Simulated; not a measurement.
# Computing U for Eu and Ni in EuNi2Ge2

Aim: a Hubbard U for Eu and Ni in EuNi2Ge2 from linear response.

Calculated with an electronic-structure code; functionals named at each step; plane waves, collinear spin, no spin–orbit coupling.

**1. Starting point**

Symmetry: I4/mmm, No. 139, tetragonal system. Conventional cell: a = 4.106 Å, b = 4.106 Å, c = 10.049 Å, α = 90.00°, β = 90.00°, γ = 90.00°. Nearest to Eu lie 8 Ge at 3.21 Å and 8 Ni at 3.24 Å. Ni has 4 Ge at 2.35 Å and 4 Ni at 2.90 Å and 4 Eu at 3.24 Å nearest. Nearest to Ge lie 4 Ni at 2.35 Å and 1 Ge at 2.72 Å and 4 Eu at 3.21 Å. Farther neighbours are not listed.

Structure file:

```cif
data_structure
_symmetry_space_group_name_H-M 'P 1'
_symmetry_Int_Tables_number 1
_cell_length_a 5.8033
_cell_length_b 5.8033
_cell_length_c 5.8033
_cell_angle_alpha 138.561
_cell_angle_beta 138.561
_cell_angle_gamma 60.045
_cell_volume 84.72
loop_
_atom_site_label
_atom_site_type_symbol
_atom_site_fract_x
_atom_site_fract_y
_atom_site_fract_z
_atom_site_occupancy
Eu1 Eu 0.00000 0.00000 0.00000 1
Ni2 Ni 0.25000 0.75000 0.50000 1
Ni3 Ni 0.75000 0.25000 0.50000 1
Ge4 Ge 0.63527 0.63527 0.00000 1
Ge5 Ge 0.36473 0.36473 0.00000 1
```

The cell comes from a database of computed structures, and need not be the one that the compound takes in experiment.

**2. The magnetic state**

The response depends on the magnetic state, so a state is chosen first, with a typed U.

One start converged, under PBE with U = 6.12 eV on Eu f.

input.yaml reads:

```yaml
crystal:
  lattice:
    - [-2.05314955, 2.05314955, 5.024630128]
    - [2.05314955, -2.05314955, 5.024630128]
    - [2.05314955, 2.05314955, -5.024630128]
  atoms:
    - { symbol: Eu, position: [0.0, 0.0, 0.0], spin: 7.0 }
    - { symbol: Ni, position: [0.25, 0.75, 0.5], spin: 1.0 }
    - { symbol: Ni, position: [0.75, 0.25, 0.5], spin: 1.0 }
    - { symbol: Ge, position: [0.63527249, 0.63527249, 0.0] }
    - { symbol: Ge, position: [0.36472751, 0.36472751, 0.0] }
magnetization:
  spin_polarized: true
kpoints:
  mp_grid: { grid: [13, 13, 13] }
hamiltonian:
  xc: pbe
  hubbard: { sites: [{ species: Eu, l: f, u_eff: 6.12 }] }
scf:
  occupations: { method: fermi_dirac, width: 0.1 }
output:
  eigenvalues: true
```

Command:

```sh
$ dft run input.yaml --threads 2 --pin off --max-ram 5120MiB --backend cpu --events-out ev --progress --plain --runs-dir out
```

Numbers of over 12 decimals in the logs are rounded to 6 here.

The program printed:

```text
Eu: projections on atomic orbitals take those of the free atom [Kr 4d10] 4f7 5s2 5p6 5d0 6s2, of charge +0.00 (hamiltonian.pseudopotentials.projection_atoms); the dataset's partial waves leave at most 1.0e-3 of an orbital's norm unspanned inside its sphere
Ni: projections on atomic orbitals take those of the free atom [Ne] 3s2 3p6 3d8 4s2, of charge +0.00 (hamiltonian.pseudopotentials.projection_atoms); the dataset's partial waves leave at most 1.6e-6 of an orbital's norm unspanned inside its sphere
Ge: projections on atomic orbitals take those of the free atom [Ar] 3d10 4s2 4p2, of charge +0.00 (hamiltonian.pseudopotentials.projection_atoms); the dataset's partial waves leave at most 1.2e-6 of an orbital's norm unspanned inside its sphere
Engine: dft, aarch64-unknown-linux-gnu
Pseudopotentials: kind: paw
Pseudopotential: Eu, paw, valence charge 17, recommended cutoff 420 eV (normal), Eu.paw
Pseudopotential: Ni, paw, valence charge 18, recommended cutoff 420 eV (normal), Ni.paw
Pseudopotential: Ge, paw, valence charge 14, recommended cutoff 420 eV (normal), Ge.paw
Functional definition: PBE
  parameter kappa = 0.804
  parameter beta = 0.066725
  exchange = pbe_x(kappa = kappa, mu = beta*pi^2/3)
  correlation = pbe_c(beta = beta)
Crystal: 5 atoms, lattice volume = 84.724 Å³
Basis set: ecut = 420 eV, 1677 PW (Γ)
Bands: 54, of which v1, the nominal top of the filled ones, is band 41 counted from 1 (40 counted from 0)
Symmetry: 16 space group operations
Space group: I4/mmm (ITA 139), of the structure as read, at distance tolerance 4.4e-5 Å
[...]
Magnetization: 7.1838 μB (44.0919 up, 36.9081 down)
Absolute magnetization: 7.2393 μB (∫|ρ↑−ρ↓|, with the PAW one-centre terms)
Spin contamination: 0.1166 ħ² per cell (⟨S²⟩ above its minimum at these occupations)
Per-site moments (μB) at R_I (Å): [(6.890811, 1.322497), (0.029689, 0.971318), (0.029689, 0.971318), (-0.00513125, 0.971318), (-0.00513125, 0.971318)]
Free energy (F): -29038.372399 eV
Harris-Foulkes:  -29038.372399 eV  (|F-HF|=3.41e-8)
Internal energy: -29038.256972 eV  (E = F + TS)
E sigma→0 (E₀):  -29038.314686 eV
Entropy (-TS):   -0.115428 eV (-23.086 meV/atom)
Fermi energy:    14.008743 eV
--- Per-component energies (eV) ---
  E_band       = -810.974581
  E_kinetic    = 1148.716291
  E_local      = -14695.406997  (includes V_loc(G=0)·N_el)
  E_nonlocal   = 2589.422872
  E_hartree    = 6317.255392
  E_xc         = -501.139248
  E_vxc        = -555.139113  (∫ρ·V_xc dr)
  E_hubbard    = 0.241528  (on-site DFT+U / exact-exchange correction)
  E_vhub       = -20.781991  (the Hubbard potential's part of the band-sum identity)
  E_paw        = -13694.860967  (= ΣΔE_a)
  E_vpaw       = -1912.274962  (= ΣTr[D̂ρ^β])
  E_aug_tail   = 0.001616  (compensation charges beyond the density's cutoff)
  E_ewald      = -10202.487459
  E_smearing   = -0.115428  (= −TS)
  E_closure    = -0.000000  (closes the sum)
  Σ components = -29038.372399   (vs F -29038.372399, Δ=0.00e0)
--- Band table (eV; the first three rows and the last of 392) ---
  k-point 0 ↑: bands = [... 37 lower, 12.5089, 12.6622, 12.7504, 12.8312, 12.9123, 12.9123, 13.1303, 14.2963, ... 9 higher]
  k-point 1 ↑: bands = [... 37 lower, 12.5445, 12.6424, 12.6476, 12.8137, 12.8144, 12.9087, 13.3315, 14.1841, ... 9 higher]
  k-point 2 ↑: bands = [... 37 lower, 12.4674, 12.6176, 12.6203, 12.7542, 12.9090, 12.9102, 13.4560, 13.9687, ... 9 higher]
  k-point 195 ↓: bands = [... 37 lower, 15.4532, 16.4416, 17.2673, 17.3734, 17.4781, 18.8630, 19.1165, 19.7823, ... 9 higher]
Occupation matrices written to <dir>
[key lines of the parts left out:]
SCF converged after 20 iterations (10 of them in the search for the orbital order of the open f shells)
```

Elapsed: 2.5 min, on 2 threads of Arm Neoverse V2, shared host; peak memory 1.7 GiB.

Reading the cycles: dr2 is the Hartree energy of the density residual (eV), the measure of convergence; HF is the Harris–Foulkes estimate of the energy, which meets the free energy F at convergence.

Spin moment in the sphere by atom:

```csv
atom,spin moment in the sphere (μB)
Eu1,6.89
Ni2,0.03
Ni3,0.03
Ge4,-0.01
Ge5,-0.01
```

**3. PBE**

A run without U, to see what the plain functional makes of this start.

input.yaml reads:

```yaml
crystal:
  lattice:
    - [-2.05314955, 2.05314955, 5.024630128]
    - [2.05314955, -2.05314955, 5.024630128]
    - [2.05314955, 2.05314955, -5.024630128]
  atoms:
    - { symbol: Eu, position: [0.0, 0.0, 0.0], spin: 7.6 }
    - { symbol: Ni, position: [0.25, 0.75, 0.5] }
    - { symbol: Ni, position: [0.75, 0.25, 0.5] }
    - { symbol: Ge, position: [0.63527249, 0.63527249, 0.0] }
    - { symbol: Ge, position: [0.36472751, 0.36472751, 0.0] }
magnetization:
  spin_polarized: true
kpoints:
  mp_grid: { grid: [14, 14, 14] }
hamiltonian:
  xc: pbe
scf:
  occupations: { method: fermi_dirac, width: 0.1 }
output:
  eigenvalues: true
```

The program printed:

```text
Warning: where an SCF of this run starts from atoms to list the orders of its open shells, Eu (site 0, from 0) starts with 6.32 μB on its 4f shell and 0.68 μB on its 5d shell, in the place of the 7.60 μB that the deck gives it: its open shells can hold no more by Hund's first rule. To start from spheres of the given moment, type scf.initial_density.shell_occupations: []
[...]
Crystal: 5 atoms, lattice volume = 84.724 Å³
Basis set: ecut = 420 eV, 1677 PW (Γ)
Bands: 54, of which v1, the nominal top of the filled ones, is band 41 counted from 1 (40 counted from 0)
Symmetry: 16 space group operations
[...]
k-points: 244 of 2744
[...]
Starting moments: Σ|m| = 7.6 μB on 1 of 5 sites
[...]
SCF iter  16: F=-29038.953968 eV  HF=-29038.953968 eV  |F-HF|=9.66e-9  |Δ(HF+E_count)|=   1.03e-9  Δρ=2.75e-6 (↑2.75e-6 ↓5.81e-7)  dr2=9.03e-9  dr2_m=1.45e-9  M=6.892 μB ∫|m|=6.955 μB  ethr=6.08e-11  ⟨swp⟩=8.3  Hψ=90702  notcnv=0
SCF 1 converged in 16 iterations: F = -29038.953968 eV  dr2 = 9.03e-9
[...]
SCF converged after 16 iterations
Magnetization: 6.8919 μB (43.9460 up, 37.0540 down)
Absolute magnetization: 6.9539 μB (∫|ρ↑−ρ↓|, with the PAW one-centre terms)
[...]
Per-site moments (μB) at R_I (Å): [(6.630111, 1.322497), (0.031594, 0.971318), (0.031594, 0.971318), (-0.00601458, 0.971318), (-0.00601458, 0.971318)]
Free energy (F): -29038.953968 eV
[...]
Internal energy: -29038.760432 eV  (E = F + TS)
E sigma→0 (E₀):  -29038.857200 eV
Entropy (-TS):   -0.193535 eV (-38.707 meV/atom)
Fermi energy:    14.135406 eV
[...]
--- Band table (eV; the first three rows and the last of 488) ---
  k-point 0 ↑: bands = [... 37 lower, 13.6281, 13.6281, 13.7051, 13.7636, 13.7671, 13.7800, 13.7800, 14.1268, ... 9 higher]
  k-point 1 ↑: bands = [... 37 lower, 13.6342, 13.6420, 13.7148, 13.7656, 13.7681, 13.7772, 13.7798, 14.0733, ... 9 higher]
  k-point 2 ↑: bands = [... 37 lower, 13.6512, 13.6766, 13.7264, 13.7336, 13.7823, 13.7863, 13.7966, 13.9655, ... 9 higher]
  k-point 243 ↓: bands = [... 37 lower, 15.3609, 16.5245, 17.1066, 17.4241, 17.4241, 17.8008, 18.0532, 18.0532, ... 9 higher]
```

Wall time 99 s (2 threads); peak memory 1.5 GiB; 3.2 min of CPU time.

This step gave:

```
magnetization  : 6.892 μB
final state    : ferromagnetic
largest moment : 6.63 μB
```

**4. PBE, one cell**

The cheapest recipe shifts the site in the one cell.

Edit input.yaml of step 3 so:

```diff
@@ -14,5 +14,9 @@
 kpoints:
-  mp_grid: { grid: [14, 14, 14] }
+  mp_grid: { grid: [10, 10, 10] }
 hamiltonian:
   xc: pbe
+  hubbard:
+    sites:
+      - { species: Eu, l: f, u_eff: linear-response }
+      - { species: Ni, l: d, u_eff: linear-response }
 scf:
```

The program printed:

```text
[...]
davidson cushion auto → off  (block headroom 9 ≥ Hubbard manifold empty extent 6; pin scf.eigensolver.cushion to override)
LR-U cycle 1: input U_eff = [0.000, 0.000, 0.000] eV
Crystal: 5 atoms, lattice volume = 84.724 Å³
Basis set: ecut = 420 eV, 1677 PW (Γ)
Bands: 54, of which v1, the nominal top of the filled ones, is band 41 counted from 1 (40 counted from 0)
Symmetry: 16 space group operations
[...]
k-points: 102 of 1000
[...]
Starting moments: Σ|m| = 7.6 μB on 1 of 5 sites
[...]
SCF iter  12: F=—  HF=-29038.953295 eV  |F-HF|=—  |Δ(HF+E_count)|=   2.25e-3  Δρ=4.85e-4 (↑4.85e-4 ↓3.79e-4)  dr2=8.15e-5  dr2_m=1.12e-4  M=6.884 μB ∫|m|=6.946 μB  β_m=0.30  ethr=8.22e-8  ⟨swp⟩=4.3  Hψ=46756  notcnv=0
[...]
spin-set hold released at iteration 12 (site moments contracting): the magnetisation degrees of freedom join the quasi-Newton model from the next iteration; the mixer history was flushed
SCF iter  13: F=—  HF=-29038.953941 eV  |F-HF|=—  |Δ(HF+E_count)|=   6.47e-4  Δρ=3.32e-4 (↑1.54e-4 ↓3.32e-4)  dr2=1.02e-4  dr2_m=2.65e-5  M=6.888 μB ∫|m|=6.950 μB  β_m=0.65  ethr=8.22e-8  ⟨swp⟩=3.0  Hψ=21712  notcnv=0
[...]
SCF iter  29: F=-29038.954628 eV  HF=-29038.954628 eV  |F-HF|=7.28e-12  |Δ(HF+E_count)|=  3.64e-12  Δρ=2.47e-8 (↑2.37e-8 ↓2.47e-8)  dr2=8.03e-13  dr2_m=2.33e-13  M=6.893 μB ∫|m|=6.955 μB  ethr=1.98e-12 (applied; sched 1.00e-12)  ⟨swp⟩=2.0  Hψ=19519  notcnv=0
SCF 1 converged in 29 iterations: F = -29038.954628 eV  dr2 = 8.03e-13
[...]
SCF 2 converged in 15 iterations: F = -29038.871049 eV  dr2 = 3.63e-12
Symmetry: 8 space group operations
k-points: 102 of 1000 (time reversal used)
[...]
SCF 3 converged in 15 iterations: F = -29038.843760 eV  dr2 = 2.95e-12
LR-U cycle 1: largest |computed − input| of the U and V asked for = 8.4136 eV
LR-U result after 1 cycle(s), on one cell, whose images are shifted too, at d_alpha = 0.0125 eV:
  orbit [0]: n₀ = 6.6872, χ₀ = -1.1846 eV⁻¹, χ = -0.1499 eV⁻¹, U = 5.770 eV (written back: yes)
  orbit [1, 2]: n₀ = 8.8700, χ₀ = -0.5768 eV⁻¹, χ = -0.0979 eV⁻¹, U = 8.414 eV (written back: yes)
Signs of the perturbation — each orbit's converged response is one sign's alone; on orbit [0], the minus sign is not solved: the plus sign's trace and free energy read its response alike; on orbit [1, 2], the minus sign is not solved: the plus sign's trace and free energy read its response alike
[...]
SCF 4 converged in 18 iterations: F = -29030.926471 eV  dr2 = 8.96e-9
[...]
SCF converged after 18 iterations
Magnetization: 7.2032 μB (44.1016 up, 36.8984 down)
Absolute magnetization: 7.2367 μB (∫|ρ↑−ρ↓|, with the PAW one-centre terms)
[...]
Per-site moments (μB) at R_I (Å): [(6.884971, 1.322497), (0.025220, 0.971318), (0.025220, 0.971318), (0.00116554, 0.971318), (0.00116554, 0.971318)]
Free energy (F): -29030.926471 eV
[...]
Internal energy: -29030.832434 eV  (E = F + TS)
E sigma→0 (E₀):  -29030.879453 eV
Entropy (-TS):   -0.094037 eV (-18.807 meV/atom)
Fermi energy:    13.543583 eV
[...]
--- Band table (eV; the first three rows and the last of 204) ---
  k-point 0 ↑: bands = [... 37 lower, 12.1813, 12.2159, 12.2181, 12.2181, 12.2695, 12.6645, 12.6645, 14.0795, ... 9 higher]
  k-point 1 ↑: bands = [... 37 lower, 12.1378, 12.1981, 12.2084, 12.2462, 12.2561, 12.6942, 12.7935, 13.8449, ... 9 higher]
  k-point 2 ↑: bands = [... 37 lower, 12.1301, 12.1866, 12.1997, 12.2551, 12.3630, 12.6494, 12.9210, 13.4615, ... 9 higher]
  k-point 101 ↓: bands = [... 37 lower, 15.2585, 16.5068, 17.0513, 17.2531, 17.2531, 18.7262, 19.4351, 19.9958, ... 9 higher]
Occupation matrices written to <dir>
```

Elapsed: 3.7 min, on 2 threads; peak memory 1.5 GiB; 7.2 min of CPU time.

Site by site:

```csv
site,electrons,χ₀ (1/eV),χ (1/eV),U (eV)
Eu1,6.687,-1.185,-0.1499,5.77
Ni2 and 1 alike,8.870,-0.5768,-0.09795,8.41
```

For Eu1 the on-site elements alone give 1/χ₀ − 1/χ = 5.83 eV, the inverses of the full matrices 5.53 eV, and the program reports 5.77 eV, after an interpolation towards a dense mesh that it makes on unshifted meshes and on single cells of several shells. The state, moments and gap printed next belong to the closing SCF at this U.

Numbers from this step:

```
magnetization  : 7.203 μB
final state    : ferromagnetic
largest moment : 6.885 μB
```

U on Eu is 5.77 eV. All images of the site are shifted together here, so the value is not converged.

(Part 1 of 2 ends here.)

[Logs and program files are shortened in this print: banners, set-up blocks, solver, clock and traceback lines can be left out without a mark of their own.]

[Logs are printed without paths, hosts, clocks, repeated set-up lines and the standing remarks that a program may print on its own settings, such as how far it seeks lower states.]

[Hosts, paths, dates, database ids (printed as entryN), source tags and the programs' standing remarks are cut or masked in the printed files.]

[Where a cell is said to come from a database of computed structures, the database is the Materials Project.]
